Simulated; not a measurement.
# Quasiparticle gap of SbAsO3 (layers cut from the bulk crystal), part 2 of 2

How far does one-shot GW move the PBEsol gap of SbAsO3 (layers cut from the bulk crystal)?

PBEsol, then G0W0 on it, plane waves, PAW. Known limits of the many-body steps: not at the basis limit; coarse mesh for a sheet; no spin-orbit coupling.

So far. Step 2 (The PBEsol band structure): The gap is indirect, with the least direct gap 0.02 eV higher. Step 3 (The quasiparticle correction): The gap on the mesh goes from 3.92 eV to 5.88 eV, a correction of +1.96 eV. Between the two edge states, bare exchange in place of the xc potential would open the gap by 7.77 eV, and correlation takes back 5.81 eV. The start differs from the 3.87 eV found before because this mesh misses an edge.

### Step 4. What spin-orbit coupling does to the gap

The many-body steps leave out spin-orbit coupling, so its effect is taken from a two-component run, with twice the bands.

This step: DFT, PBEsol with spin-orbit coupling, plane waves, PAW; PAW set soft_1.

The input, input.yaml:

```yaml
crystal:
  lattice:
    - [5.2690735932, -0.0454339763, 0.0]
    - [0.3485253176, 4.3476423212, 0.0]
    - [0.0, 0.0, 31.6]
  atoms:
    - { symbol: As, position: [0.7388045423, 0.0364389266, 0.4339077343] }
    - { symbol: O, position: [0.823777598, 0.6308658995, 0.4359323412] }
    - { symbol: O, position: [0.0553872955, 0.0962318388, 0.4524020308] }
    - { symbol: Sb, position: [0.1809304909, 0.530873571, 0.4577152474] }
    - { symbol: O, position: [0.5621000733, 0.0798897641, 0.4826491518] }
    - { symbol: O, position: [0.0621000733, 0.5798897641, 0.5173508482] }
    - { symbol: Sb, position: [0.6809304909, 0.030873571, 0.5422847526] }
    - { symbol: O, position: [0.5553872955, 0.5962318388, 0.5475979692] }
    - { symbol: O, position: [0.323777598, 0.1308658995, 0.5640676588] }
    - { symbol: As, position: [0.2388045423, 0.5364389266, 0.5660922657] }
  periodic: [true, true, false]
kpoints:
  mp_grid: { grid: [4, 4, 1] }
  band_path:
    path:
      - [0.0, 0.0, 0.0]
      - [0.5, 0.0, 0.0]
      - [0.5, 0.5, 0.0]
      - [0.0, 0.5, 0.0]
      - [0.5, 0.35, 0.0]
      - [0.5, 0.4, 0.0]
    npoints: 1
hamiltonian:
  xc: pbesol
  pseudopotentials: { kind: paw_fr, paw: { folder: soft_1 }, xc_functional: pbe }
scf:
  occupations: { method: fixed }
  n_extra_bands: 14
magnetization:
  noncollinear: true
  spin_orbit: true
output:
  eigenvalues: true
```

On the command line:

```
dft run input.yaml --threads 4 --pin off --max-ram 17510MiB --backend cpu --events-out ev --progress --plain --runs-dir out
```

Numbers of over 12 decimals in the logs are rounded to 6 here.

The program printed:

```text
[...]
non-collinear run that drives no moment, with spin-orbit: no starting moment large enough to seed its density (crystal.atoms[].spin), no starting occupations that ask for one, no magnetisation constraint and no magnetic field, so the semilocal B_xc is pinned to zero
Crystal: 10 atoms, lattice volume = 724.395 Å³
Basis set: ecut = 420 eV, 14147 PW (Γ)
Bands: 110, of which v1, the nominal top of the filled ones, is band 96 counted from 1 (95 counted from 0)
Symmetry: 2 space group operations + 2 with time reversal
[...]
k-points: 10 of 16 (time reversal used)
Projection manifold: j_resolved (fully-relativistic pseudo-atomic orbitals)
[...]
SCF iter   1: F=—  HF=-25818.604101 eV  |F-HF|=—  |Δ(HF+E_count)|=         —  Δρ=6.60e-2  dr2=3.35e1  dr2_m=0.00e0 (ungated)  ethr=3.10e-3  |M|=0.00e0 ∫|m|=0.00e0 μB  |m|>n=0.0e0 m-floor=0.0e0 τ_xc=0.0e0  β_m=0.30  ⟨swp⟩=6.6  Hψ=5272  notcnv=0  defer=97
[...]
spin=Noncollinear: Resta preconditioning applied to the charge; magnetization (m_x, m_y, m_z) channels mix plain (no charge-response kernel on spin).
SCF iter   2: F=—  HF=-25810.144189 eV  |F-HF|=—  |Δ(HF+E_count)|=    8.46e0  Δρ=1.89e-2  dr2=1.97e0  dr2_m=0.00e0 (ungated)  ethr=3.10e-3  |M|=0.00e0 ∫|m|=0.00e0 μB  |m|>n=0.0e0 m-floor=0.0e0 τ_xc=0.0e0  β_m=0.33  ⟨swp⟩=5.1  Hψ=2441  notcnv=0  defer=93
[...]
SCF iter  11: F=-25809.694711 eV  HF=-25809.694711 eV  |F-HF|=1.18e-8  |Δ(HF+E_count)|=   2.76e-7  Δρ=1.54e-6  dr2=1.36e-8  dr2_m=0.00e0 (ungated)  ethr=1.04e-10  |M|=0.00e0 ∫|m|=0.00e0 μB  |m|>n=0.0e0 m-floor=0.0e0 τ_xc=0.0e0  ⟨swp⟩=24.3  Hψ=6531  notcnv=0
SCF 1 converged in 11 iterations: F = -25809.694711 eV  dr2 = 1.36e-8
[...]
SCF converged after 11 iterations
Magnetization: |M| = 0.0000 μB,  M = (+0.0000, +0.0000, +0.0000) μB
Absolute magnetization: 0.0000 μB (∫|m|)
  site 0: m = (+0.0000, +0.0000, +0.0000) μB, |m| = 0.0000 μB  (R = 0.74 Å)
  site 1: m = (+0.0000, +0.0000, +0.0000) μB, |m| = 0.0000 μB  (R = 0.74 Å)
  site 2: m = (+0.0000, +0.0000, +0.0000) μB, |m| = 0.0000 μB  (R = 0.74 Å)
  site 3: m = (+0.0000, +0.0000, +0.0000) μB, |m| = 0.0000 μB  (R = 0.82 Å)
  site 4: m = (+0.0000, +0.0000, +0.0000) μB, |m| = 0.0000 μB  (R = 0.74 Å)
  site 5: m = (+0.0000, +0.0000, +0.0000) μB, |m| = 0.0000 μB  (R = 0.74 Å)
  site 6: m = (+0.0000, +0.0000, +0.0000) μB, |m| = 0.0000 μB  (R = 0.82 Å)
  site 7: m = (+0.0000, +0.0000, +0.0000) μB, |m| = 0.0000 μB  (R = 0.74 Å)
  site 8: m = (+0.0000, +0.0000, +0.0000) μB, |m| = 0.0000 μB  (R = 0.74 Å)
  site 9: m = (+0.0000, +0.0000, +0.0000) μB, |m| = 0.0000 μB  (R = 0.74 Å)
Free energy (F): -25809.694711 eV
[...]
Internal energy: -25809.694711 eV  (E = F + TS)
E sigma→0 (E₀):  -25809.694711 eV
Fermi energy:    -5.985656 eV
[...]
--- Band table (eV; the first three rows and the last of 10) ---
  k-point 0: bands = [... 92 lower, -6.0276, -6.0276, -5.9857, -5.9857, -1.7602 (-1.7602°), -1.7602 (-1.7602°), -1.5546 (-1.5545°), -1.5546 (-1.5545°), ... 10 higher]
  k-point 1: bands = [... 92 lower, -6.2327, -6.2119, -6.1815, -6.1742, -1.6816, -1.6627, -1.5386, -1.5335, ... 10 higher]
  k-point 2: bands = [... 92 lower, -6.1713, -6.1713, -6.1613, -6.1613, -1.8953, -1.8953, -1.8407, -1.8407, ... 10 higher]
  k-point 9: bands = [... 92 lower, -6.2612, -6.2612, -6.0437, -6.0437, -2.1454, -2.1454, -1.7807, -1.7807, ... 10 higher]
  ° read free of the cell's end (the report's vacuum.weakly_bound_levels)
```

The job ended after 2.2 min (4 threads of Arm Neoverse V2, shared host; peak memory 5.4 GiB; 8.9 min of CPU time).

Numbers from this step:

- gap: 3.793 eV
- valence top at: k = (0.500, 0.350, 0.000)
- conduction bottom at: k = (0.500, 0.400, 0.000)
- least direct gap: 3.812 eV
- cell height: 31.60 Å
- thickness between outer atoms: 4.177 Å
- ionisation potential (top face): 5.967 eV
- electron affinity (top face): 2.175 eV

The gap stands −0.08 eV against PBEsol.

With spin-orbit coupling the PBEsol gap goes from 3.871 eV to 3.793 eV, a change of −0.079 eV, read at the same corners and edge points and on the mesh. Added to the G0W0 gap, 5.834 eV (5.884 eV on the mesh, less 0.050 eV for edges off it), it gives 5.755 eV.

### Step 5. Outcome

```yaml
pbesol_gap: 3.87 eV, indirect (only 22 meV under the direct gap)
g0w0_gap_on_the_mesh: 5.88 eV, from k = (-0.500, 0.000, 0.000) to k = (-0.500, -0.500, 0.000)
g0w0_gap_over_the_zone_rigid_shift: 5.83 eV
with_the_spin_orbit_change: 5.76 eV
gw_settings: 2×4×1 mesh, 581 empty bands, screening to 50 eV, PAW set soft_1 files
known_limits: not at the basis limit; coarse mesh for a sheet
```

In words: The correction moves the gap on the mesh from 3.92 eV to 5.88 eV (+1.96 eV): the valence edge shifts by −0.68 eV and the conduction edge by +1.28 eV on the run's own scale; in a sheet such absolute shifts are far from their band limit. Z is 0.77 and 0.81 at the edges, as usual for well-defined quasiparticles. The GW step took 6.4 min, about 12 times the 33 s of the PBEsol step. The run is at finite bands, cutoff and mesh; with a second rung (291 bands and 28 eV gave 6.02 eV, 629 bands and 50 eV 5.88 eV), a line in one over the bands estimates the limit at 5.77 eV on this mesh. Mesh or cutoff lie under what a gap needs, so these runs test behaviour and cost; their gaps are not to be quoted. The mesh in the plane is coarse for a sheet; gap and any exciton binding can still move on denser ones.

[Paths, hosts, dates, memory and timing lines, banners, echoed tables and standing remarks are left out of the program output.]

[Logs are printed without paths, hosts, clocks, repeated set-up lines and the standing remarks that a program may print on its own settings, such as how far it seeks lower states.]

[Runs of the session that timed out or met a known fault of the program may be left out.]

[Cells called generated may have been cut or substituted from an entry of the Crystallography Open Database or the Materials Project.]

[Hosts, paths, dates, database ids (printed as entryN), source tags and the programs' standing remarks are cut or masked in the printed files.]
